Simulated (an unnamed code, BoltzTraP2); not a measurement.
# CsO: deformation potentials from strained cells

Wanted: volume and shear deformation potentials of CsO, with elastic constants from the same runs.

Program: the unnamed code. Level of theory: DFT LDA, scalar-relativistic, plane waves, PAW. Results are calculated unless marked as measured.

## 1. The structure

The structure is orthorhombic, space group Immm (No. 71). The conventional cell has a = 4.322 Å, b = 6.430 Å, c = 7.517 Å, α = 90.00°, β = 90.00°, γ = 90.00°. Nearest to Cs lie 6 O at 2.97 to 3.08 Å. Nearest to O lie 1 O at 1.54 Å and 6 Cs at 2.97 to 3.08 Å. Farther neighbours and most contacts between anions are not listed.

## 2. Run at the given cell

The cell keeps its given size, so that the results do not carry the functional's error in volume. The ions relax in it.

The input, input.yaml:

```yaml
crystal:
  lattice:
    - [-2.161, 3.215, 3.7585]
    - [2.161, -3.215, 3.7585]
    - [2.161, 3.215, -3.7585]
  atoms:
    - { symbol: Cs, position: [0.75, 0.75, 0.0] }
    - { symbol: Cs, position: [0.25, 0.25, 0.0] }
    - { symbol: O, position: [0.62, 0.0, 0.62] }
    - { symbol: O, position: [0.38, 0.0, 0.38] }
kpoints:
  mp_grid: { grid: [8, 8, 8] }
hamiltonian:
  xc: lda
scf:
  occupations: { method: gaussian, width: 0.02 }
output:
  forces: true
  stress: true
  eigenvalues: true
  populations: true
relax:
  adjacent_minimum: "off"
  f_tol: 0.001
  max_steps: 60
```

The run is started by

```console
$ dft run input.yaml --threads 2 --pin off --max-ram 5120MiB --backend cpu --events-out ev --progress --plain --runs-dir out
```

Numbers of over 12 decimals in the logs are rounded to 6 here.

What it wrote:

```text
[...]
atoms:
    - { symbol: Cs, position: [0.740862, 0.740862, 0.0] }
    - { symbol: Cs, position: [0.259138, 0.259138, 0.0] }
    - { symbol: O, position: [0.614075, 0, 0.614075] }
    - { symbol: O, position: [0.385925, 0, 0.385925] }
--- Löwdin populations: 4 sites ---
  site symbol       q [e]
     0     Cs      8.1071
     1     Cs      8.1071
     2      O      6.6913
     3      O      6.6913
  spilling = 0.013442 (of n_electrons = 30.000000)
[key lines of the parts left out:]
SCF converged after 4 iterations
Free energy (F): -12119.691663 eV
Fermi energy:    7.291732 eV
P = ⅓ Tr σ = -2.3735 GPa (-23.735 kbar)
```

Run time: 25 s. Hardware: 2 threads of Intel Xeon Platinum 8488C (Sapphire Rapids), shared host; peak memory 0.54 GiB; 50 s of CPU time.

Relaxation path:

```
step  energy less that of the first step (eV)  largest force component (eV/Å)
   1                                   0.0000                          1.3189
   2                                  -0.0155                          0.8503
   3                                  -0.0655                          0.5323
   4                                  -0.0721                          0.0263
   5                                  -0.0721                          0.0251
   6                                  -0.0721                          0.0170
   7                                  -0.0721                          0.0008
   8                                  -0.0721                          0.0007
```

Forces are held to the 8 operations that the run works with; a distortion that breaks them can't arise in this run.

The atoms that moved most (Å):

```csv
atom,dx,dy,dz,length
Cs1,0.000,0.000,-0.069,0.069
Cs2,0.000,0.000,0.069,0.069
O3,0.000,-0.038,0.000,0.038
O4,0.000,0.038,0.000,0.038
```

The relaxed structure:

```xyz
4
Lattice="-2.1610 3.2150 3.7585 2.1610 -3.2150 3.7585 2.1610 3.2150 -3.7585" Properties=species:S:1:pos:R:3 pbc="T T T"
Cs    0.0000    0.0000    5.5691
Cs    0.0000    0.0000    1.9479
O     0.0000    3.9485    0.0000
O     0.0000    2.4815    0.0000
```

This step gave:

```yaml
free_energy: -12119.6917 eV
pressure: -2.373 GPa
energy_per_atom: -3029.9229 eV
volume_per_atom: 26.11 Å³
vbm_k: 0, 0, 0
cbm_k: 0.125, -0.125, 0.125
gap_on_the_ground_state_mesh: 1.507 eV
direct_gap_on_the_ground_state_mesh: 1.556 eV
```

The relaxation ends 18 meV an atom lower, with a largest force component of 7.1e-4 eV/Å.

## 3. Effective masses

Central differences along 13 directions give the curvature at each extremum. Two step lengths are used, which the caption names.

The input, input.yaml:

```yaml
crystal:
  lattice:
    - [-2.161, 3.215, 3.7585]
    - [2.161, -3.215, 3.7585]
    - [2.161, 3.215, -3.7585]
  atoms:
    - { symbol: Cs, position: [0.7408617847, 0.7408617847, 0.0] }
    - { symbol: Cs, position: [0.2591382153, 0.2591382153, 0.0] }
    - { symbol: O, position: [0.6140747822, 0.0, 0.6140747822] }
    - { symbol: O, position: [0.3859252178, 0.0, 0.3859252178] }
kpoints:
  mp_grid: { grid: [8, 8, 8] }
hamiltonian:
  xc: lda
scf:
  occupations: { method: gaussian, width: 0.01 }
  n_extra_bands: 10
output:
  eigenvalues: true
  eigenstates:
    kpoints:
      - [0.09439281, -0.09439281, 0.09439281]
      - [0.091641339, -0.091641339, 0.097144281]
      - [0.098486275, -0.098486275, 0.098486275]
      - [0.099178281, -0.089607339, 0.089607339]
      - [0.095341743, -0.095341743, 0.099232911]
      - [0.08955271, -0.08955271, 0.093443877]
      - [0.095831065, -0.089063388, 0.092954555]
      - [0.089063388, -0.095831065, 0.099722233]
      [... 257 more points cut here ...]
checkpoint:
  read: start.run
  write: ck
  compress: false
  write_wavefunctions: false
  write_every: 100000
```

What it wrote:

```text
[...]
Crystal: 4 atoms, lattice volume = 104.450 Å³
Basis set: ecut = 420 eV, 2017 PW (Γ)
Bands: 25, of which v1, the nominal top of the filled ones, is band 15 counted from 1 (14 counted from 0)
Symmetry: 8 space group operations
[...]
k-points: 95 of 512
[...]
--- Band table (eV; the first three rows and the last of 95) ---
  k-point 0: bands = [... 11 lower, 2.4075, 2.4082, 5.7748, 6.5382, 8.0946, 8.6428, 9.2361, 10.5599, ... 6 higher]
  k-point 1: bands = [... 11 lower, 2.4241, 2.5219, 5.7841, 6.4516, 8.2717, 9.0305, 9.4850, 10.7691, ... 6 higher]
  k-point 2: bands = [... 11 lower, 2.5124, 2.7310, 5.8006, 6.2045, 8.6386, 9.5940, 10.1682, 10.6879, ... 6 higher]
  k-point 94: bands = [... 11 lower, 2.2099, 2.7134, 5.9093, 6.0538, 8.3552, 9.9795, 10.1911, 10.4080, ... 6 higher]
[key lines of the parts left out:]
SCF converged after 3 iterations
Free energy (F): -12119.691663 eV
Fermi energy:    7.291802 eV
```

Elapsed: 10 s, on 2 threads; peak memory 0.63 GiB.

Numbers from this step:

```
gap                             : 1.492 eV
least direct gap at the extrema : 1.556 eV
```

Principal masses from central differences at 0.008 and 0.03 1/Å; none where several bands meet, where no mass tensor could be fitted or where the gap at the point is too small for a parabola. Band extrema:

| band | point | k1 | k2 | k3 | valleys in the zone | degeneracy | E - E_VBM (eV) | direct gap there (eV) | m1 (m_e) | m2 (m_e) | m3 (m_e) | DOS mass of one valley (m_e) | conductivity mass (m_e) | non-parabolicity (1/eV) |
| --- | --- | --- | --- | --- | --- | --- | --- | --- | --- | --- | --- | --- | --- | --- |
| conduction | Γ-Y_0 0.22 | 0.0944 | -0.0944 | 0.0944 | 2 | 1 | 1.492 | 1.573 | 0.47 | 0.543 | 0.959 | 0.625 | 0.598 | - |
| conduction | X | -0.5 | -0.5 | -0.5 | 1 | 1 | 1.817 | 2.301 | 0.518 | 0.771 | 1.56 | 0.855 | 0.776 | - |
| conduction | Γ-SIGMA_0 0.80 | 0.2677 | -0.2677 | -0.2677 | 2 | 1 | 2.317 | 2.892 | 1.26 | 1.56 | 6.16 | 2.3 | 1.88 | - |
| valence | Γ | 0 | 0 | 0 | 1 | 1 | 0 | 1.556 | 1.16 | 1.52 | 2.64 | 1.67 | 1.58 | - |
| valence | X | -0.5 | -0.5 | -0.5 | 1 | 1 | -0.4845 | 2.301 | - | - | - | - | - | - |

The refined gap is 1.492 eV, 15 meV under the value on the ground-state mesh, which misses an extremum. Spin–orbit coupling is left out, and with these heavy atoms it can move the edges and change the masses.

## 4. Strained cell: uniform, +0.5 %

Uniform scaling of the cell gives the volume potentials and the stiffness against it.

The cell differs from the one that the last finished run ended in (a 5.397 → 5.424 Å, b 5.397 → 5.424 Å, c 5.397 → 5.424 Å).

The input, input.yaml:

```yaml
crystal:
  lattice:
    - [-2.171805, 3.231075, 3.7772925]
    - [2.171805, -3.231075, 3.7772925]
    - [2.171805, 3.231075, -3.7772925]
  atoms:
    - { symbol: Cs, position: [0.7408617847, 0.7408617847, 0.0] }
    - { symbol: Cs, position: [0.2591382153, 0.2591382153, 0.0] }
    - { symbol: O, position: [0.6140747822, 0.0, 0.6140747822] }
    - { symbol: O, position: [0.3859252178, 0.0, 0.3859252178] }
kpoints:
  mp_grid: { grid: [6, 6, 6] }
hamiltonian:
  xc: lda
scf:
  occupations: { method: gaussian, width: 0.01 }
  n_extra_bands: 7
output:
  forces: true
  stress: true
  eigenvalues: true
  eigenstates:
    kpoints:
      - [-0.09439281, 0.09439281, -0.09439281]
      - [0.5, 0.5, 0.5]
      - [0.0, 0.0, 0.0]
  write_potential: true
  volumetric_format: npy
relax:
  adjacent_minimum: "off"
  f_tol: 0.002
  max_steps: 30
```

What it wrote:

```text
[...]
Crystal: 4 atoms, lattice volume = 106.025 Å³
Basis set: ecut = 420 eV, 2053 PW (Γ)
Bands: 22, of which v1, the nominal top of the filled ones, is band 15 counted from 1 (14 counted from 0)
Symmetry: 8 space group operations
[...]
k-points: 46 of 216
[...]
--- Relaxed structure (4 steps of the walk, 3 accepted, 0 SCFs on fresh bases) ---
  F+E_penalty+E_count = -12119.66725722 eV   max|allowed force component| = 5.979e-4 eV/Å
  atoms:
    - { symbol: Cs, position: [0.739394, 0.739394, 0.0] }
    - { symbol: Cs, position: [0.260606, 0.260606, 0.0] }
    - { symbol: O, position: [0.613559, 0.0, 0.613559] }
    - { symbol: O, position: [0.386441, 0.0, 0.386441] }
[key lines of the parts left out:]
SCF converged after 5 iterations
Free energy (F): -12119.667257 eV
Fermi energy:    7.162196 eV
P = ⅓ Tr σ = -2.6086 GPa (-26.086 kbar)
```

The job ended after 8.6 s (2 threads; peak memory 0.48 GiB; 17 s of CPU time).

Step by step:

```
step  energy less that of the first step (eV)  largest force component (eV/Å)
   1                                   0.0000                          0.1398
   2                                   0.0002                          0.0857
   3                                  -0.0009                          0.0110
   4                                  -0.0009                          0.0006
```

Relaxation step 2 was tried and not accepted.

The run keeps the 8 symmetry operations that it works with, so distortions that break them were not tested.

The atoms that moved most (Å):

| atom | dx | dy | dz | length |
| --- | --- | --- | --- | --- |
| Cs2 | 0.000 | 0.000 | 0.011 | 0.011 |
| Cs1 | 0.000 | 0.000 | -0.011 | 0.011 |

Final coordinates:

```cif
data_structure
_symmetry_space_group_name_H-M 'P 1'
_symmetry_Int_Tables_number 1
_cell_length_a 5.4244
_cell_length_b 5.4244
_cell_length_c 5.4244
_cell_angle_alpha 132.797
_cell_angle_beta 106.882
_cell_angle_gamma 91.731
_cell_volume 106.03
loop_
_atom_site_label
_atom_site_type_symbol
_atom_site_fract_x
_atom_site_fract_y
_atom_site_fract_z
_atom_site_occupancy
Cs1 Cs 0.73939 0.73939 0.00000 1
Cs2 Cs 0.26061 0.26061 0.00000 1
O3 O 0.61356 0.00000 0.61356 1
O4 O 0.38644 0.00000 0.38644 1
```

From the run's Fermi level; bands 1 to 15 are filled. Levels at the listed points:

```
     k1      k2       k3  band 13 (eV)  band 14 (eV)  band 15 (eV)  band 16 (eV)  band 17 (eV)  band 18 (eV)
-0.0944  0.0944  -0.0944        -4.841        -1.459       -0.8345        0.7048         1.736         2.207
    0.5     0.5      0.5        -4.575        -1.358        -1.227          1.06         2.633         2.855
      0       0        0        -4.865        -1.499       -0.7578        0.7578          1.35         1.942
```

The pressure is -2.61 GPa.

First to last step the energy falls by 0.001 eV; the largest move, 0.011 Å, is that of Cs2 and 1 other atom alike.

## 5. Strained cell: uniform, -0.5 %

The opposite sign, so that central differences cancel the even orders.

The cell differs from the one that the last finished run ended in (a 5.424 → 5.370 Å, b 5.424 → 5.370 Å, c 5.424 → 5.370 Å).

Edit input.yaml of step 4 so:

```diff
@@ -2,5 +2,5 @@
   lattice:
-    - [-2.171805, 3.231075, 3.7772925]
-    - [2.171805, -3.231075, 3.7772925]
-    - [2.171805, 3.231075, -3.7772925]
+    - [-2.150195, 3.198925, 3.7397075]
+    - [2.150195, -3.198925, 3.7397075]
+    - [2.150195, 3.198925, -3.7397075]
   atoms:
```

What it wrote:

```text
[...]
Crystal: 4 atoms, lattice volume = 102.892 Å³
Basis set: ecut = 420 eV, 2001 PW (Γ)
Bands: 22, of which v1, the nominal top of the filled ones, is band 15 counted from 1 (14 counted from 0)
Symmetry: 8 space group operations
[...]
k-points: 46 of 216
[...]
--- Relaxed structure (4 steps of the walk, 3 accepted, 0 SCFs on fresh bases) ---
  F+E_penalty+E_count = -12119.71346148 eV   max|allowed force component| = 4.796e-4 eV/Å
  atoms:
    - { symbol: Cs, position: [0.742267, 0.742267, 0] }
    - { symbol: Cs, position: [0.257733, 0.257733, 0] }
    - { symbol: O, position: [0.614596, 0, 0.614596] }
    - { symbol: O, position: [0.385404, 0, 0.385404] }
[key lines of the parts left out:]
SCF converged after 5 iterations
Free energy (F): -12119.713461 eV
Fermi energy:    7.473542 eV
P = ⅓ Tr σ = -2.1058 GPa (-21.058 kbar)
```

It took 8.1 s on 2 threads; peak memory 0.44 GiB.

Relaxation path:

```
step  energy less that of the first step (eV)  largest force component (eV/Å)
   1                                   0.0000                          0.1472
   2                                   0.0007                          0.0861
   3                                  -0.0009                          0.0148
   4                                  -0.0009                          0.0005
```

Relaxation step 2 was tried and not accepted.

Forces are held to the 8 operations that the run works with; a distortion that breaks them can't arise in this run.

The atoms that moved most (Å):

```
atom     dx     dy      dz  length
 Cs1  0.000  0.000   0.011   0.011
 Cs2  0.000  0.000  -0.011   0.011
```

Final coordinates:

```cif
data_structure
_symmetry_space_group_name_H-M 'P 1'
_symmetry_Int_Tables_number 1
_cell_length_a 5.3705
_cell_length_b 5.3705
_cell_length_c 5.3705
_cell_angle_alpha 132.797
_cell_angle_beta 106.882
_cell_angle_gamma 91.731
_cell_volume 102.89
loop_
_atom_site_label
_atom_site_type_symbol
_atom_site_fract_x
_atom_site_fract_y
_atom_site_fract_z
_atom_site_occupancy
Cs1 Cs 0.74227 0.74227 0.00000 1
Cs2 Cs 0.25773 0.25773 0.00000 1
O3 O 0.61460 0.00000 0.61460 1
O4 O 0.38540 0.00000 0.38540 1
```

From the run's Fermi level; bands 1 to 15 are filled. Levels at the listed points:

```csv
k1,k2,k3,band 13 (eV),band 14 (eV),band 15 (eV),band 16 (eV),band 17 (eV),band 18 (eV)
-0.0944,0.0944,-0.0944,-4.92,-1.542,-0.8832,0.7237,1.738,2.166
0.5,0.5,0.5,-4.631,-1.456,-1.3,1.017,2.695,2.896
0,0,0,-4.938,-1.586,-0.7989,0.7989,1.304,1.899
```

The pressure is -2.11 GPa.

## 6. Strained cell: along x, +0.5 %

A stretch along x gives the potentials and stresses for that axis.

The cell differs from the one that the last finished run ended in (a 5.370 → 5.402 Å, b 5.370 → 5.402 Å, c 5.370 → 5.402 Å, α 132.8 → 132.6°).

Edit input.yaml of step 5 so:

```diff
@@ -2,5 +2,5 @@
   lattice:
-    - [-2.150195, 3.198925, 3.7397075]
-    - [2.150195, -3.198925, 3.7397075]
-    - [2.150195, 3.198925, -3.7397075]
+    - [-2.171805, 3.215, 3.7585]
+    - [2.171805, -3.215, 3.7585]
+    - [2.171805, 3.215, -3.7585]
   atoms:
```

What it wrote:

```text
[...]
Crystal: 4 atoms, lattice volume = 104.973 Å³
Basis set: ecut = 420 eV, 2021 PW (Γ)
Bands: 22, of which v1, the nominal top of the filled ones, is band 15 counted from 1 (14 counted from 0)
Symmetry: 8 space group operations
[...]
k-points: 46 of 216
[...]
--- Relaxed structure (4 steps of the walk, 3 accepted, 0 SCFs on fresh bases) ---
  F+E_penalty+E_count = -12119.68374129 eV   max|allowed force component| = 1.242e-3 eV/Å
  atoms:
    - { symbol: Cs, position: [0.740374, 0.740374, 0] }
    - { symbol: Cs, position: [0.259626, 0.259626, 0] }
    - { symbol: O, position: [0.614081, 0, 0.614081] }
    - { symbol: O, position: [0.385919, 0, 0.385919] }
[key lines of the parts left out:]
SCF converged after 2 iterations
Free energy (F): -12119.683741 eV
Fermi energy:    7.265682 eV
P = ⅓ Tr σ = -2.4676 GPa (-24.676 kbar)
```

Wall time 8.1 s (2 threads); peak memory 0.48 GiB.

Hardly anything moved in the relaxation; the energy changed by under 0.2 meV an atom.

From the run's Fermi level; bands 1 to 15 are filled. Levels at the listed points:

```
     k1      k2       k3  band 13 (eV)  band 14 (eV)  band 15 (eV)  band 16 (eV)  band 17 (eV)  band 18 (eV)
-0.0944  0.0944  -0.0944        -4.874        -1.491       -0.8477        0.7083         1.737         2.195
    0.5     0.5      0.5        -4.593        -1.385        -1.252         1.041         2.668         2.874
      0       0        0        -4.899        -1.534       -0.7677        0.7677         1.335         1.929
```

## 7. Strained cell: along x, -0.5 %

The same strain reversed: the difference of the two runs gives the linear term.

The cell differs from the one that the last finished run ended in (α 132.6 → 133.0°; other edges change by under 0.2 %).

Edit input.yaml of step 6 so:

```diff
@@ -2,5 +2,5 @@
   lattice:
-    - [-2.171805, 3.215, 3.7585]
-    - [2.171805, -3.215, 3.7585]
-    - [2.171805, 3.215, -3.7585]
+    - [-2.150195, 3.215, 3.7585]
+    - [2.150195, -3.215, 3.7585]
+    - [2.150195, 3.215, -3.7585]
   atoms:
```

What it wrote:

```text
[...]
Crystal: 4 atoms, lattice volume = 103.928 Å³
Basis set: ecut = 420 eV, 2013 PW (Γ)
Bands: 22, of which v1, the nominal top of the filled ones, is band 15 counted from 1 (14 counted from 0)
Symmetry: 8 space group operations
[...]
k-points: 46 of 216
[...]
--- Relaxed structure (4 steps of the walk, 3 accepted, 0 SCFs on fresh bases) ---
  F+E_penalty+E_count = -12119.69900022 eV   max|allowed force component| = 5.514e-4 eV/Å
  atoms:
    - { symbol: Cs, position: [0.741376, 0.741376, 0.0] }
    - { symbol: Cs, position: [0.258624, 0.258624, 0.0] }
    - { symbol: O, position: [0.614070, 0.0, 0.614070] }
    - { symbol: O, position: [0.385930, 0.0, 0.385930] }
[key lines of the parts left out:]
SCF converged after 2 iterations
Free energy (F): -12119.699000 eV
Fermi energy:    7.367681 eV
P = ⅓ Tr σ = -2.2777 GPa (-22.777 kbar)
```

It took 7.9 s on 2 threads; peak memory 0.48 GiB.

Hardly anything moved in the relaxation; the energy changed by under 0.2 meV an atom.

From the run's Fermi level; bands 1 to 15 are filled. Levels at the listed points:

| k1 | k2 | k3 | band 13 (eV) | band 14 (eV) | band 15 (eV) | band 16 (eV) | band 17 (eV) | band 18 (eV) |
| --- | --- | --- | --- | --- | --- | --- | --- | --- |
| -0.0944 | 0.0944 | -0.0944 | -4.894 | -1.507 | -0.8699 | 0.7204 | 1.737 | 2.175 |
| 0.5 | 0.5 | 0.5 | -4.613 | -1.429 | -1.273 | 1.037 | 2.658 | 2.875 |
| 0 | 0 | 0 | -4.914 | -1.549 | -0.7888 | 0.7888 | 1.318 | 1.911 |

## 8. Strained cell: along y, +0.5 %

A stretch along y gives the potentials and stresses for that axis.

The cell differs from the one that the last finished run ended in (a 5.393 → 5.407 Å, b 5.393 → 5.407 Å, c 5.393 → 5.407 Å, β 106.8 → 106.6°, γ 91.6 → 91.9°).

Edit input.yaml of step 7 so:

```diff
@@ -2,5 +2,5 @@
   lattice:
-    - [-2.150195, 3.215, 3.7585]
-    - [2.150195, -3.215, 3.7585]
-    - [2.150195, 3.215, -3.7585]
+    - [-2.161, 3.231075, 3.7585]
+    - [2.161, -3.231075, 3.7585]
+    - [2.161, 3.231075, -3.7585]
   atoms:
```

What it wrote:

```text
[...]
Crystal: 4 atoms, lattice volume = 104.973 Å³
Basis set: ecut = 420 eV, 2029 PW (Γ)
Bands: 22, of which v1, the nominal top of the filled ones, is band 15 counted from 1 (14 counted from 0)
Symmetry: 8 space group operations
[...]
k-points: 46 of 216
[...]
--- Relaxed structure (5 steps of the walk, 5 accepted, 0 SCFs on fresh bases) ---
  F+E_penalty+E_count = -12119.68387251 eV   max|allowed force component| = 3.006e-4 eV/Å
  atoms:
    - { symbol: Cs, position: [0.740742, 0.740742, 0] }
    - { symbol: Cs, position: [0.259258, 0.259258, 0] }
    - { symbol: O, position: [0.613532, 0, 0.613532] }
    - { symbol: O, position: [0.386468, 0, 0.386468] }
[key lines of the parts left out:]
SCF converged after 3 iterations
Free energy (F): -12119.683873 eV
Fermi energy:    7.262798 eV
P = ⅓ Tr σ = -2.4424 GPa (-24.424 kbar)
```

It took 9.7 s on 2 threads; peak memory 0.47 GiB; 19 s of CPU time.

From the run's Fermi level; bands 1 to 15 are filled. Levels at the listed points:

```
     k1      k2       k3  band 13 (eV)  band 14 (eV)  band 15 (eV)  band 16 (eV)  band 17 (eV)  band 18 (eV)
-0.0944  0.0944  -0.0944        -4.866        -1.484       -0.8524        0.7112         1.735         2.181
    0.5     0.5      0.5        -4.592        -1.388         -1.25         1.058         2.658         2.856
      0       0        0        -4.891        -1.526       -0.7734        0.7734         1.322         1.929
```

(Part 1 of 2 ends here.)

[Launcher and loader lines and one remark on files are left out of these logs.]

[Logs are printed without paths, hosts, clocks, repeated set-up lines and the standing remarks that a program may print on its own settings, such as how far it seeks lower states.]

[Hosts, paths, dates, database ids (printed as entryN), source tags and the programs' standing remarks are cut or masked in the printed files.]
